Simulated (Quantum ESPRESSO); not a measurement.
**SnAs (Fm-3m): zone-centre phonons**

Which modes does SnAs (Fm-3m) have at the zone centre?

Calculated with Quantum ESPRESSO 7.5; DFT LDA, scalar-relativistic, plane waves, GBRV ultrasoft pseudopotentials.

The database entry behind the starting cell differs from later determinations by our own check (an axis about 0.7 % short against later determinations), so it need not match the best structure at ambient conditions.

## 1. Set-up

The structure is cubic, space group Fm-3m (No. 225). Conventional cell: a = 5.681 Å, b = 5.681 Å, c = 5.681 Å, α = 90.00°, β = 90.00°, γ = 90.00°. Nearest to Sn lie 6 As at 2.84 Å. Nearest to As lie 6 Sn at 2.84 Å. Farther neighbours are not listed.

## 2. A probe with smearing

Before anything dear is run, a loose run with smearing shows whether this is a metal and how far the cell is from rest.

probe.in

```
&control
   calculation = 'scf'
   prefix = 'x'
   outdir = './tmp'
   pseudo_dir = './pseudo'
   tprnfor = .true.
   tstress = .true.
   verbosity = 'high'
/
&system
   ibrav = 0
   nat = 2
   ntyp = 2
   ecutwfc = 40.0
   ecutrho = 240.0
   occupations = 'smearing'
   smearing = 'gaussian'
   degauss = 0.01
/
&electrons
   conv_thr = 1.0d-07
   mixing_beta = 0.7
   electron_maxstep = 100
/
ATOMIC_SPECIES
 Sn    118.7100  Sn.upf
 As     74.9216  As.upf
CELL_PARAMETERS angstrom
     0.000000000    2.840500000    2.840500000
     2.840500000    0.000000000    2.840500000
     2.840500000    2.840500000    0.000000000
ATOMIC_POSITIONS crystal
 Sn     0.000000000   0.000000000   0.000000000
 As     0.500000000   0.500000000   0.500000000
K_POINTS automatic
 6 6 6 0 0 0
```

Launch:

```sh
> OMP_NUM_THREADS=1 mpirun -n 4 pw.x -nk 4 -in probe.in > probe.out
```

The log of the run:

```text
[banners, grids, parts of the stress and lines that vanish by symmetry left out]
Program PWSCF v.7.5
     Message from routine setup:
     using ibrav=0 with symmetry is DISCOURAGED, use correct ibrav instead
[...]
kinetic-energy cutoff     =      40.0000  Ry
     charge density cutoff     =     240.0000  Ry
     scf convergence threshold =      1.0E-07
[...]
Exchange-correlation= SLA  PZ   NOGX NOGC
                           (   1   1   0   0   0   0   0)
[...]
48 Sym. Ops., with inversion, found
[...]
(     0          1          0      )
                  (     0          0          1      )
[...]
( -0.0000000  1.0000000  0.0000000 )
                  ( -0.0000000  0.0000000  1.0000000 )
[...]
(     1          0         -1      )
                  (     0          0         -1      )
[...]
(  0.0000000 -1.0000000 -0.0000000 )
[...]
(    -1          1          0      )
                  (     0          1         -1      )
[...]
( -1.0000000  0.0000000 -0.0000000 )
                  ( -0.0000000  1.0000000 -0.0000000 )
[...]
number of k points=    16  Gaussian smearing, width (Ry)=  0.0100
[...]
End of self-consistent calculation
[...]
the Fermi energy is     9.3496 ev
!    total energy              =    -198.70941148 Ry
[...]
convergence has been achieved in  10 iterations
[...]
atom    1 type  1   force =    -0.00000000   -0.00000000   -0.00000000
     atom    2 type  2   force =     0.00000000    0.00000000    0.00000000
[...]
Total force =     0.000000     Total SCF correction =     0.000000
[...]
total   stress  (Ry/bohr**3)                   (kbar)     P=       -0.76
[...]
XML data file, charge density, pseudopotentials, collected wavefunctions

   JOB DONE.
```

Elapsed: 2.6 s, on 4 MPI ranks of Arm Neoverse V2, shared host; 10 s of CPU time.

Read from the output:

```yaml
volume_per_atom: 22.92 Å³
pressure: -0.076 GPa
gap_on_the_k_mesh: 0 eV
```

No gap opens on this mesh, so smearing is kept; the start stands at -0.076 GPa.

## 3. Relaxing the cell and atoms

Frequencies change by per cents with a per cent of volume, so the structure is first brought to rest at this level of theory.

relax.in

```
&control
   calculation = 'vc-relax'
   prefix = 'x'
   outdir = './tmp'
   pseudo_dir = './pseudo'
   tprnfor = .true.
   tstress = .true.
   forc_conv_thr = 2.0d-05
   etot_conv_thr = 1.0d-07
   nstep = 40
/
&system
   ibrav = 0
   nat = 2
   ntyp = 2
   ecutwfc = 40.0
   ecutrho = 240.0
   occupations = 'smearing'
   smearing = 'mv'
   degauss = 0.02
/
&electrons
   conv_thr = 1.0d-11
   mixing_beta = 0.7
   electron_maxstep = 100
/
&ions
/
&cell
   press_conv_thr = 0.2
/
ATOMIC_SPECIES
 Sn    118.7100  Sn.upf
 As     74.9216  As.upf
CELL_PARAMETERS angstrom
     0.000000000    2.840500000    2.840500000
     2.840500000    0.000000000    2.840500000
     2.840500000    2.840500000    0.000000000
ATOMIC_POSITIONS crystal
 Sn     0.000000000   0.000000000   0.000000000
 As     0.500000000   0.500000000   0.500000000
K_POINTS automatic
 10 10 10 0 0 0
```

Launch:

```sh
> OMP_NUM_THREADS=1 mpirun -n 4 pw.x -nk 4 -in relax.in > relax.out
```

The log of the run:

```text
[banners, grids, parts of the stress and lines that vanish by symmetry left out]
[banner, memory and clock lines left out]
Program PWSCF v.7.5

[...]
kinetic-energy cutoff     =      40.0000  Ry
     charge density cutoff     =     240.0000  Ry
     scf convergence threshold =      1.0E-11
[...]
energy convergence thresh.=      1.0E-07
     force convergence thresh. =      2.0E-05
     press convergence thresh. =      2.0E-01
     Exchange-correlation= SLA  PZ   NOGX NOGC
                           (   1   1   0   0   0   0   0)
[...]
48 Sym. Ops., with inversion, found
[...]
number of k points=    47  Marzari-Vanderbilt smearing, width (Ry)=  0.0200
[...]
End of self-consistent calculation
[...]
the Fermi energy is     9.7172 ev
!    total energy              =    -198.71180324 Ry
[...]
convergence has been achieved in  13 iterations
[...]
atom    1 type  1   force =    -0.00000000   -0.00000000    0.00000000
     atom    2 type  2   force =     0.00000000    0.00000000   -0.00000000
     Total force =     0.000000     Total SCF correction =     0.000000
[...]
total   stress  (Ry/bohr**3)                   (kbar)     P=       -3.39
[...]
number of bfgs steps    =   0
[...]
CELL_PARAMETERS (angstrom)
[...]
ATOMIC_POSITIONS (crystal)
Sn              -0.0000000000        0.0000000000       -0.0000000000
As               0.5000000000        0.5000000000        0.5000000000
[...]
New effective cutoffs (rho, wfc):  239.71   40.04
[...]
End of self-consistent calculation
[...]
the Fermi energy is     9.7444 ev
!    total energy              =    -198.71181336 Ry
[...]
convergence has been achieved in   5 iterations
[...]
atom    1 type  1   force =     0.00000000   -0.00000000   -0.00000000
     atom    2 type  2   force =    -0.00000000    0.00000000    0.00000000
     Total force =     0.000000     Total SCF correction =     0.000000
[...]
total   stress  (Ry/bohr**3)                   (kbar)     P=       -2.13
[...]
number of bfgs steps    =   1
[...]
CELL_PARAMETERS (angstrom)
[...]
ATOMIC_POSITIONS (crystal)
Sn              -0.0000000000        0.0000000000        0.0000000000
As               0.5000000000        0.5000000000        0.5000000000
[...]
New effective cutoffs (rho, wfc):  240.13   40.11
[...]
End of self-consistent calculation
[...]
the Fermi energy is     9.7853 ev
!    total energy              =    -198.71181968 Ry
[...]
convergence has been achieved in   7 iterations
[...]
atom    1 type  1   force =     0.00000000    0.00000000    0.00000000
     atom    2 type  2   force =     0.00000000    0.00000000    0.00000000
     Total force =     0.000000     Total SCF correction =     0.000000
[...]
total   stress  (Ry/bohr**3)                   (kbar)     P=       -0.18
[...]
number of bfgs steps    =   2
[...]
CELL_PARAMETERS (angstrom)
[...]
ATOMIC_POSITIONS (crystal)
Sn              -0.0000000000        0.0000000000        0.0000000000
As               0.5000000000        0.5000000000        0.5000000000
[...]
New effective cutoffs (rho, wfc):  240.17   40.11
[...]
End of self-consistent calculation
[...]
the Fermi energy is     9.7891 ev
!    total energy              =    -198.71181972 Ry
[...]
convergence has been achieved in   5 iterations
[...]
atom    1 type  1   force =    -0.00000000    0.00000000    0.00000000
     atom    2 type  2   force =     0.00000000    0.00000000    0.00000000
     Total force =     0.000000     Total SCF correction =     0.000000
[...]
total   stress  (Ry/bohr**3)                   (kbar)     P=        0.00
[...]
bfgs converged in   4 scf cycles and   3 bfgs steps
[...]
End of BFGS Geometry Optimization
     Final enthalpy           =    -198.7118197199 Ry
     File ./tmp/x.bfgs deleted, as requested
[...]
CELL_PARAMETERS (angstrom)
[...]
ATOMIC_POSITIONS (crystal)
Sn              -0.0000000000        0.0000000000        0.0000000000
As               0.5000000000        0.5000000000        0.5000000000
[...]
Final scf calculation at the relaxed structure.
[...]
kinetic-energy cutoff     =      40.0000  Ry
     charge density cutoff     =     240.0000  Ry
     scf convergence threshold =      1.0E-13
[...]
press convergence thresh. =      2.0E-01
     Exchange-correlation= SLA  PZ   NOGX NOGC
                           (   1   1   0   0   0   0   0)
[...]
48 Sym. Ops., with inversion, found
[...]
number of k points=    47  Marzari-Vanderbilt smearing, width (Ry)=  0.0200
[...]
c_bands:  1 eigenvalues not converged
     c_bands:  3 eigenvalues not converged
     c_bands:  1 eigenvalues not converged
     c_bands:  1 eigenvalues not converged
     c_bands:  2 eigenvalues not converged
     c_bands:  2 eigenvalues not converged
     c_bands:  1 eigenvalues not converged
     c_bands:  1 eigenvalues not converged
[...]
End of self-consistent calculation
[...]
the Fermi energy is     9.7891 ev
!    total energy              =    -198.71181170 Ry
[...]
convergence has been achieved in  18 iterations
[...]
atom    1 type  1   force =     0.00000000   -0.00000000   -0.00000000
     atom    2 type  2   force =     0.00000000   -0.00000000    0.00000000
     Total force =     0.000000     Total SCF correction =     0.000000
[...]
total   stress  (Ry/bohr**3)                   (kbar)     P=        0.12
[...]
XML data file, charge density, pseudopotentials, collected wavefunctions
```

Wall time 20 s (4 MPI ranks); 78 s of CPU time.

Relaxation path:

| step | energy less that of the first step (eV) | largest force (eV/Å) | pressure (GPa) | volume (Å³) |
| --- | --- | --- | --- | --- |
| 1 | 0.0000 | 0.0000 | -0.34 | 45.84 |
| 2 | -0.0001 | 0.0000 | -0.21 | 45.76 |
| 3 | -0.0002 | 0.0000 | -0.02 | 45.64 |
| 4 | -0.0002 | 0.0000 | 0.00 | 45.63 |
| 5 | -0.0001 | 0.0000 | 0.01 | 45.63 |

| conventional cell, symmetrised | before | after | change |
| --- | --- | --- | --- |
| a (Å) | 5.681 | 5.672 | -0.2 % |
| b (Å) | 5.681 | 5.672 | -0.2 % |
| c (Å) | 5.681 | 5.672 | -0.2 % |
| volume (Å³/atom) | 22.92 | 22.81 | -0.5 % |

The relaxed structure:

```
CELL_PARAMETERS angstrom
0.00000 2.83618 2.83618
2.83618 0.00000 2.83618
2.83618 2.83618 0.00000
ATOMIC_POSITIONS crystal
Sn 0.00000 0.00000 0.00000
As 0.50000 0.50000 0.50000
```

The last row of the table of steps is pw.x's closing run on a basis chosen anew for the final cell, so its energy can jump.

Read from the output:

```yaml
volume_per_atom: 22.81 Å³
pressure: 0.01200 GPa
```

The volume changes by -0.5 % from the cell with which this run began.

## 4. Ground state

Perturbation theory inherits every error of the wavefunctions, so the threshold is set near the limit of the arithmetic. Smearing stays on, as the first look found no gap above 0.3 eV.

scf.in

```
&control
   calculation = 'scf'
   prefix = 'x'
   outdir = './tmp'
   pseudo_dir = './pseudo'
   tprnfor = .true.
   tstress = .true.
/
&system
   ibrav = 0
   nat = 2
   ntyp = 2
   ecutwfc = 40.0
   ecutrho = 240.0
   occupations = 'smearing'
   smearing = 'mv'
   degauss = 0.02
/
&electrons
   conv_thr = 1.0d-12
   mixing_beta = 0.7
   electron_maxstep = 100
/
ATOMIC_SPECIES
 Sn    118.7100  Sn.upf
 As     74.9216  As.upf
CELL_PARAMETERS angstrom
     0.000000000    2.836180912    2.836180912
     2.836180912    0.000000000    2.836180912
     2.836180912    2.836180912    0.000000000
ATOMIC_POSITIONS crystal
 Sn     0.000000000   0.000000000   0.000000000
 As     0.500000000   0.500000000   0.500000000
K_POINTS automatic
 10 10 10 0 0 0
```

Launch:

```sh
> OMP_NUM_THREADS=1 mpirun -n 4 pw.x -nk 4 -in scf.in > scf.out
```

The log of the run:

```text
[banners, grids, parts of the stress and lines that vanish by symmetry left out]
[banner, memory and clock lines left out]
Program PWSCF v.7.5

[...]
kinetic-energy cutoff     =      40.0000  Ry
     charge density cutoff     =     240.0000  Ry
     scf convergence threshold =      1.0E-12
[...]
Exchange-correlation= SLA  PZ   NOGX NOGC
                           (   1   1   0   0   0   0   0)
[...]
48 Sym. Ops., with inversion, found
[...]
number of k points=    47  Marzari-Vanderbilt smearing, width (Ry)=  0.0200
[...]
End of self-consistent calculation
[...]
the Fermi energy is     9.7891 ev
!    total energy              =    -198.71181170 Ry
[...]
convergence has been achieved in  14 iterations
[...]
atom    1 type  1   force =     0.00000000    0.00000000    0.00000000
     atom    2 type  2   force =     0.00000000   -0.00000000    0.00000000
     Total force =     0.000000     Total SCF correction =     0.000000
[...]
total   stress  (Ry/bohr**3)                   (kbar)     P=        0.12
[...]
XML data file, charge density, pseudopotentials, collected wavefunctions
```

Run time: 5.9 s. Hardware: 4 MPI ranks; 23 s of CPU time.

The cell stands at 0.012 GPa, close enough for phonons.

(Continued in part 2 of 2.)

[Host names and launcher messages were left out of these logs when they were recorded.]

[Logs are printed without paths, hosts, clocks, repeated set-up lines and the standing remarks that a program may print on its own settings, such as how far it seeks lower states.]

[Hosts, paths, dates, database ids (printed as entryN), source tags and the programs' standing remarks are cut or masked in the printed files.]
